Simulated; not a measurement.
# EuCd2P2: which magnetic order is lowest

Aim: find out whether EuCd2P2 carries moments, and which collinear order costs least.

Main program and level: unnamed code; PBEsol with U = 6 eV on Eu f; plane-wave spin-polarised DFT, collinear, default PAW files, self-consistent single point.

### 1. Starting point

Symmetry: P-3m1, No. 164, trigonal system. Conventional cell: a = 4.340 Å, b = 4.340 Å, c = 7.133 Å, α = 90.00°, β = 90.00°, γ = 120.00°. Eu has 6 P at 3.06 Å nearest. Nearest to Cd lie 4 P at 2.64 to 2.79 Å. P has 4 Cd at 2.64 to 2.79 Å and 3 Eu at 3.06 Å nearest. Farther neighbours are not listed.

### 2. Order 1, typed as ferro +

The density is converged from the given moments; the state reached depends on that start.

All moments start parallel, the simplest order.

The input, input.yaml:

```yaml
crystal:
  lattice:
    - [4.3397285508, 0.0, 0.0]
    - [-2.1698642754, 3.7583151705, 0.0]
    - [0.0, 0.0, 7.13261692]
  atoms:
    - { symbol: Eu, position: [0.0, 0.0, 0.0], spin: 7.0 }
    - { symbol: Cd, position: [0.66666667, 0.33333333, 0.36159118] }
    - { symbol: Cd, position: [0.33333333, 0.66666667, 0.63840882] }
    - { symbol: P, position: [0.66666667, 0.33333333, 0.75297234] }
    - { symbol: P, position: [0.33333333, 0.66666667, 0.24702766] }
magnetization:
  spin_polarized: true
kpoints:
  mp_grid: { grid: [12, 12, 6] }
hamiltonian:
  xc: pbesol
  hubbard: { sites: [{ species: Eu, l: f, u_eff: 6.0 }] }
scf:
  occupations: { method: fermi_dirac, width: 0.1 }
  lower_state_search: "off"
checkpoint:
  write: ground.run
  compress: false
  write_wavefunctions: false
  write_every: 100000
```

Launch:

```
> dft run input.yaml --threads 4 --pin off --max-ram 8192MiB --backend cpu --events-out ev --progress --plain --runs-dir out
```

Numbers of over 12 decimals in the logs are rounded to 6 here.

The log of the run:

```text
Eu: projections on atomic orbitals take those of the free atom [Kr 4d10] 4f7 5s2 5p6 5d0 6s2, of charge +0.00 (hamiltonian.pseudopotentials.projection_atoms); the dataset's partial waves leave at most 1.0e-3 of an orbital's norm unspanned inside its sphere
Cd: projections on atomic orbitals take those of the free atom [Ar 3d10] 4s2 4p6 4d10 5s2, of charge +0.00 (hamiltonian.pseudopotentials.projection_atoms); the dataset's partial waves leave at most 1.3e-5 of an orbital's norm unspanned inside its sphere
P: projections on atomic orbitals take those of the free atom [Ne] 3s2 3p3, of charge +0.00 (hamiltonian.pseudopotentials.projection_atoms); the dataset's partial waves leave at most 1.0e-7 of an orbital's norm unspanned inside its sphere
Engine: dft, aarch64-unknown-linux-gnu
Pseudopotentials: kind: paw
Pseudopotential: Eu, paw, valence charge 17, recommended cutoff 420 eV (normal), Eu.paw
Pseudopotential: Cd, paw, valence charge 20, recommended cutoff 420 eV (normal), Cd.paw
Pseudopotential: P, paw, valence charge 5, recommended cutoff 420 eV (normal), P.paw
Functional definition: PBEsol
  exchange = pbesol_x
  correlation = pbesol_c
Crystal: 5 atoms, lattice volume = 116.333 Å³
Basis set: ecut = 420 eV, 2273 PW (Γ)
Bands: 45, of which v1, the nominal top of the filled ones, is band 34 counted from 1 (33 counted from 0)
Symmetry: 12 space group operations
Space group: P-3m1 (ITA 164), of the structure as read, at distance tolerance 4.9e-5 Å
Magnetic group: BNS 164.85 (UNI 1315), of the structure as read, at distance tolerance 4.9e-5 Å
k-points: 100 of 864
Non-local potential: Eu, projectors of the file, l = 0: 3, l = 1: 2, l = 2: 2, l = 3: 3
Non-local potential: Cd, projectors of the file, l = 0: 3, l = 1: 2, l = 2: 2, l = 3: 1
Non-local potential: P, projectors of the file, l = 0: 2, l = 1: 2, l = 2: 2
PAW form: soft (Blöchl's): semilocal exchange-correlation on the pseudo side does not see the compensation charge
PAW frozen core: Eu, regenerated for the run's functional, and the local potential with it (the file was generated under x = pbe(κ = 0.804, μ = 0.219515), c = pbe(β = 0.066725))
PAW frozen core: Cd, regenerated for the run's functional, and the local potential with it (the file was generated under x = pbe(κ = 0.804, μ = 0.219515), c = pbe(β = 0.066725))
PAW frozen core: P, regenerated for the run's functional, and the local potential with it (the file was generated under x = pbe(κ = 0.804, μ = 0.219515), c = pbe(β = 0.066725))
PAW one-centre angular grid: Eu, 590 points (default); XC on 64 Gauss nodes
PAW one-centre angular grid: Cd, 590 points (default); XC on 64 Gauss nodes
PAW one-centre angular grid: P, 110 points (default); XC on 64 Gauss nodes
Initial density: superposition of atomic densities (chi_scale 0.1, normalization cell)
Starting moments: Σ|m| = 7 μB on 1 of 5 sites
Initial wavefunctions: pseudopotential atomic-orbital guess
Functional: x = pbesol(κ = 0.804, μ = 0.123457), c = pbesol(β = 0.046)
SCF iter   1: F=—  HF=-26515.561128 eV  |F-HF|=—  |Δ(HF+E_count)|=         —  Δρ=1.91e-1 (↑1.91e-1 ↓1.45e-1)  dr2=1.02e1  dr2_m=2.96e1  M=7.001 μB ∫|m|=7.561 μB  β_m=1.00  ethr=3.10e-3  ⟨swp⟩=6.6  Hψ=33238  notcnv=0
preconditioner: auto → Resta (q_TF=auto, 2.489 Å⁻¹)  ε∞=5.9  [insulator: Δε(μ)=0.626 eV  Ē_g=10.840 eV  σ=0.100 eV  W_gap=0.92  n_scr=34 (ndim 8)  ℏωp=24.1 eV  f_vac=0.010  D(μ)=0.02/eV (n_scr^D=0)  ε∞_Penn≈5.9]
spin=Collinear: Resta preconditioning applied to the charge; magnetization (m = ρ↑ − ρ↓) channel mixes plain (no charge-response kernel on spin).
SCF iter   2: F=—  HF=-26507.885844 eV  |F-HF|=—  |Δ(HF+E_count)|=    7.68e0  Δρ=3.47e-2 (↑3.47e-2 ↓1.84e-2)  dr2=3.25e0  dr2_m=5.21e-1  M=7.000 μB ∫|m|=7.316 μB  β_m=1.00  ethr=3.10e-3  ⟨swp⟩=3.1  Hψ=20846  notcnv=0  defer=779
SCF iter   3: F=—  HF=-26510.394279 eV  |F-HF|=—  |Δ(HF+E_count)|=    2.51e0  Δρ=7.60e-3 (↑7.60e-3 ↓6.41e-3)  dr2=2.51e-1  dr2_m=4.76e-3  M=7.000 μB ∫|m|=7.209 μB  β_m=1.00  ethr=3.10e-3  ⟨swp⟩=3.4  Hψ=18541  notcnv=0  defer=714
SCF iter   4: F=—  HF=-26512.713726 eV  |F-HF|=—  |Δ(HF+E_count)|=    2.32e0  Δρ=3.95e-3 (↑3.53e-3 ↓3.95e-3)  dr2=5.75e-2  dr2_m=2.10e-3  M=7.000 μB ∫|m|=7.192 μB  β_m=1.00  ethr=3.75e-4  ⟨swp⟩=3.0  Hψ=18011  notcnv=0  defer=684
SCF iter   5: F=—  HF=-26514.270325 eV  |F-HF|=—  |Δ(HF+E_count)|=    1.56e0  Δρ=2.17e-3 (↑2.17e-3 ↓2.15e-3)  dr2=5.25e-3  dr2_m=3.80e-3  M=6.999 μB ∫|m|=7.175 μB  β_m=0.30  ethr=8.58e-5  ⟨swp⟩=2.5  Hψ=15332  notcnv=0  defer=684
Mixer restart at iter 5: flushing history
spin-set hold released at iteration 5 (site moments contracting): the magnetisation degrees of freedom join the quasi-Newton model from the next iteration; the mixer history was flushed
SCF iter   6: F=—  HF=-26514.914861 eV  |F-HF|=—  |Δ(HF+E_count)|=   6.45e-1  Δρ=2.53e-3 (↑1.68e-3 ↓2.53e-3)  dr2=3.62e-3  dr2_m=4.20e-3  M=7.000 μB ∫|m|=7.172 μB  β_m=0.65  ethr=7.84e-6  ⟨swp⟩=2.5  Hψ=15127  notcnv=0  defer=682
SCF iter   7: F=—  HF=-26515.531003 eV  |F-HF|=—  |Δ(HF+E_count)|=   6.16e-1  Δρ=3.28e-3 (↑3.28e-3 ↓7.64e-4)  dr2=6.24e-3  dr2_m=4.28e-3  M=6.999 μB ∫|m|=7.159 μB  β_m=0.58  ethr=5.41e-6  ⟨swp⟩=3.0  Hψ=19466  notcnv=0  defer=681
SCF iter   8: F=—  HF=-26515.528351 eV  |F-HF|=—  |Δ(HF+E_count)|=   2.65e-3  Δρ=6.82e-4 (↑6.81e-4 ↓6.82e-4)  dr2=1.85e-4  dr2_m=4.73e-4  M=7.000 μB ∫|m|=7.165 μB  β_m=0.70  ethr=5.41e-6  ⟨swp⟩=2.0  Hψ=14476  notcnv=0  defer=681
SCF iter   9: F=—  HF=-26515.529074 eV  |F-HF|=—  |Δ(HF+E_count)|=   7.23e-4  Δρ=2.95e-4 (↑2.95e-4 ↓1.93e-4)  dr2=6.53e-5  dr2_m=5.58e-5  M=7.000 μB ∫|m|=7.165 μB  β_m=0.83  ethr=2.77e-7  ⟨swp⟩=2.5  Hψ=14320  notcnv=0  defer=681
SCF iter  10: F=—  HF=-26515.529117 eV  |F-HF|=—  |Δ(HF+E_count)|=   4.32e-5  Δρ=5.00e-5 (↑4.64e-5 ↓5.00e-5)  dr2=1.37e-5  dr2_m=1.20e-7  M=7.000 μB ∫|m|=7.166 μB  β_m=0.88  ethr=9.75e-8  ⟨swp⟩=2.0  Hψ=13404  notcnv=0  defer=681
SCF iter  11: F=—  HF=-26515.529121 eV  |F-HF|=—  |Δ(HF+E_count)|=   4.39e-6  Δρ=2.17e-5 (↑2.17e-5 ↓2.15e-5)  dr2=3.72e-6  dr2_m=4.64e-9  M=7.000 μB ∫|m|=7.166 μB  β_m=0.94  ethr=2.04e-8  ⟨swp⟩=2.0  Hψ=13524  notcnv=0  defer=681
SCF iter  12: F=—  HF=-26515.529123 eV  |F-HF|=—  |Δ(HF+E_count)|=   2.11e-6  Δρ=5.20e-6 (↑5.20e-6 ↓4.13e-6)  dr2=1.65e-7  dr2_m=1.29e-9  M=7.000 μB ∫|m|=7.166 μB  β_m=0.97  ethr=5.56e-9  ⟨swp⟩=2.0  Hψ=12374  notcnv=0  defer=681
SCF iter  13: F=-26515.529124 eV  HF=-26515.529124 eV  |F-HF|=5.22e-9  |Δ(HF+E_count)|=   1.20e-7  Δρ=1.39e-6 (↑1.39e-6 ↓1.28e-6)  dr2=1.10e-8  dr2_m=8.21e-10  M=7.000 μB ∫|m|=7.166 μB  ethr=1.49e-10  ⟨swp⟩=12.9  Hψ=39538  notcnv=0
SCF 1 converged in 13 iterations: F = -26515.529124 eV  dr2 = 1.10e-8
  greatest PAW one-centre occupation: 1.000 electrons in one spin orbital (limit 2), on the Eu atom at site 0 (counted from 0), in its partial waves of l = 0
SCF converged after 13 iterations
Magnetization: 6.9995 μB (36.9998 up, 30.0002 down)
Absolute magnetization: 7.1680 μB (∫|ρ↑−ρ↓|, with the PAW one-centre terms)
Spin contamination: 0.0129 ħ² per cell (⟨S²⟩ above its minimum at these occupations)
Per-site moments (μB) at R_I (Å): [(6.875315, 1.263505), (-0.00335828, 1.087113), (-0.00335828, 1.087113), (-0.027961, 1.087113), (-0.027961, 1.087113)]
Free energy (F): -26515.529124 eV
Harris-Foulkes:  -26515.529124 eV  (|F-HF|=5.22e-9)
Internal energy: -26515.527796 eV  (E = F + TS)
E sigma→0 (E₀):  -26515.528460 eV
Entropy (-TS):   -0.001327 eV (-0.265 meV/atom)
Fermi energy:    10.981846 eV
--- Per-component energies (eV) ---
  E_band       = -902.752587
  E_kinetic    = 1499.123264
  E_local      = -9478.280836  (includes V_loc(G=0)·N_el)
  E_nonlocal   = 621.906445
  E_hartree    = 4280.762467
  E_xc         = -648.724355
  E_vxc        = -765.751826  (∫ρ·V_xc dr)
  E_hubbard    = 0.137569  (on-site DFT+U / exact-exchange correction)
  E_vhub       = -20.671432  (the Hubbard potential's part of the band-sum identity)
  E_paw        = -15425.130891  (= ΣΔE_a)
  E_vpaw       = -1320.599745  (= ΣTr[D̂ρ^β])
  E_aug_tail   = 0.000029  (compensation charges beyond the density's cutoff)
  E_ewald      = -7366.684432
  E_core_change = 1.362943  (= ΣΔE_core)
  E_smearing   = -0.001327  (= −TS)
  E_closure    = 0.000000  (closes the sum)
  Σ components = -26515.529124   (vs F -26515.529124, Δ=0.00e0)
Occupation matrices written to <dir>
```

It took 23 s on 4 threads of Arm Neoverse V2, shared host; peak memory 1.1 GiB.

The column dr2 measures how far the density is from self-consistency, as an energy; F and HF (Harris–Foulkes) agree once it is small.

Site moment by atom:

| atom | site moment (μB) |
| --- | --- |
| Eu1 | 6.88 |
| Cd2 | 0.00 |
| Cd3 | 0.00 |
| P4 | -0.03 |
| P5 | -0.03 |

The run ends ferromagnetic, with moments up to 6.88 μB.

### 3. Run 2 (antiferro q=(0,1/2,0) +−)

Wavevectors q are in fractions of the reciprocal vectors of the first cell as typed.

Opposed moments come next; the k mesh has the same density, so that energies compare.

This order needs a doubled cell of 10 atoms.

input.yaml, the sections that differ from step 2:

```yaml
crystal:
  lattice:
    - [4.3397285508, 0.0, 0.0]
    - [-4.3397285508, 7.516630341, 0.0]
    - [0.0, 0.0, 7.13261692]
  atoms:
    - { symbol: Eu, position: [0.0, 0.0, 0.0], spin: 7.0 }
    - { symbol: Eu, position: [0.0, 0.5, 0.0], spin: -7.0 }
    - { symbol: Cd, position: [0.66666667, 0.166666665, 0.36159118] }
    - { symbol: Cd, position: [0.66666667, 0.666666665, 0.36159118] }
    - { symbol: Cd, position: [0.33333333, 0.333333335, 0.63840882] }
    - { symbol: Cd, position: [0.33333333, 0.833333335, 0.63840882] }
    - { symbol: P, position: [0.66666667, 0.166666665, 0.75297234] }
    - { symbol: P, position: [0.66666667, 0.666666665, 0.75297234] }
    - { symbol: P, position: [0.33333333, 0.333333335, 0.24702766] }
    - { symbol: P, position: [0.33333333, 0.833333335, 0.24702766] }
kpoints:
  mp_grid: { grid: [12, 6, 6] }
# magnetization, hamiltonian, scf, checkpoint: as in step 2
```

The log of the run:

```text
[...]
Crystal: 10 atoms, lattice volume = 232.667 Å³
Basis set: ecut = 420 eV, 4561 PW (Γ)
Bands: 89, of which v1, the nominal top of the filled ones, is band 67 counted from 1 (66 counted from 0)
Symmetry: 4 space group operations
[...]
k-points: 134 of 432
[...]
Starting moments: Σ|m| = 14 μB on 2 of 10 sites
Starting magnetic order: antiferromagnet; a translation exchanges its spin sublattices: spin-degenerate at every k-point
[...]
SCF iter   1: F=—  HF=-53031.240853 eV  |F-HF|=—  |Δ(HF+E_count)|=         —  Δρ=1.70e-1 (↑1.70e-1 ↓1.70e-1)  dr2=2.05e1  dr2_m=5.92e1  M=0.000 μB ∫|m|=14.868 μB  β_m=1.00  ethr=3.10e-3  ⟨swp⟩=6.3  Hψ=45758  notcnv=0  defer=26
[...]
SCF iter  13: F=-53031.052247 eV  HF=-53031.052247 eV  |F-HF|=7.41e-9  |Δ(HF+E_count)|=   2.26e-7  Δρ=1.87e-6 (↑1.87e-6 ↓1.87e-6)  dr2=1.65e-8  dr2_m=4.66e-9  M=0.000 μB ∫|m|=14.248 μB  ethr=7.46e-11  ⟨swp⟩=3.0  Hψ=30135  notcnv=0
SCF 1 converged in 13 iterations: F = -53031.052247 eV  dr2 = 1.65e-8
[...]
SCF converged after 13 iterations
Magnetization: 0.0000 μB (67.0000 up, 67.0000 down)
Absolute magnetization: 14.2516 μB (∫|ρ↑−ρ↓|, with the PAW one-centre terms)
[...]
Per-site moments (μB) at R_I (Å): [(6.874979, 1.263505), (-6.874979, 1.263505), (0.00211589, 1.087113), (-0.00211589, 1.087113), (-0.00211589, 1.087113), (0.00211589, 1.087113), (-0.00527223, 1.087113), (0.00527223, 1.087113), (0.00527223, 1.087113), (-0.00527223, 1.087113)]
Free energy (F): -53031.052247 eV
[...]
Internal energy: -53031.050273 eV  (E = F + TS)
E sigma→0 (E₀):  -53031.051260 eV
Entropy (-TS):   -0.001973 eV (-0.197 meV/atom)
Fermi energy:    10.956609 eV
[...]
Occupation matrices written to <dir>
```

It took 54 s on 4 threads; peak memory 3.8 GiB.

Site moment by atom:

| atom | site moment (μB) |
| --- | --- |
| Eu1 | 6.87 |
| Eu2 | -6.87 |
| Cd3 | 0.00 |
| Cd4 | 0.00 |
| Cd5 | 0.00 |
| Cd6 | 0.00 |
| P7 | -0.01 |
| P8 | 0.01 |
| P9 | 0.01 |
| P10 | -0.01 |

The run ends antiferromagnetic, with moments up to 6.87 μB, 0.600 meV an atom above the first run in free energy.

### 4. The states side by side

Lowest of the starts tried; no proof of the ground state. Ranking, by row:

| typed order | final state | order kept | energy over the lowest (meV an atom) | energy (meV a magnetic atom) | largest moment (μB) | net moment (μB a cell) | atoms |
| --- | --- | --- | --- | --- | --- | --- | --- |
| ferro + | ferromagnetic | yes | 0 | 0 | 6.875 | 7 | 5 |
| antiferro q=(0,1/2,0) +- | antiferromagnetic | yes | 0.6 | 3 | 6.875 | 0 | 10 |

### 5. Results

| Property | Result |
| --- | --- |
| lowest state found | ferromagnetic (typed ferro +) |
| largest site moment in that state | 6.88 μB |
| net moment a cell in that state | 7 μB |
| next state | antiferromagnetic, 3.00 meV a magnetic atom higher |

**Reading.** Of the runs that finished, the ferromagnetic state from the start «ferro +» lies lowest, with moments up to 6.88 μB, 3.0 meV a magnetic atom below the next, an antiferromagnetic state. The moments on Eu change by no more than 1 % between the orders, so they keep their size.

**Limits.** Only 2 distinct end states were reached, which is no proof of the ground state: further patterns and wavevectors are not in the ranking. The cell is a computed entry of a database, at its computed volume; whether it is the phase that this substance takes at low temperature was not checked, so the results belong to this structure alone. The program's own search for lower states was off in the run that this rests on. The 4f shell is half filled, so it carries no orbital moment to first order.

[Logs and program files are shortened in this print: banners, set-up blocks, solver, clock and traceback lines can be left out without a mark of their own.]

[Logs are printed without paths, hosts, clocks, repeated set-up lines and the standing remarks that a program may print on its own settings, such as how far it seeks lower states.]

[Hosts, paths, dates, database ids (printed as entryN), source tags and the programs' standing remarks are cut or masked in the printed files.]

[Where a cell is said to come from a database of computed structures, the database is the Materials Project.]
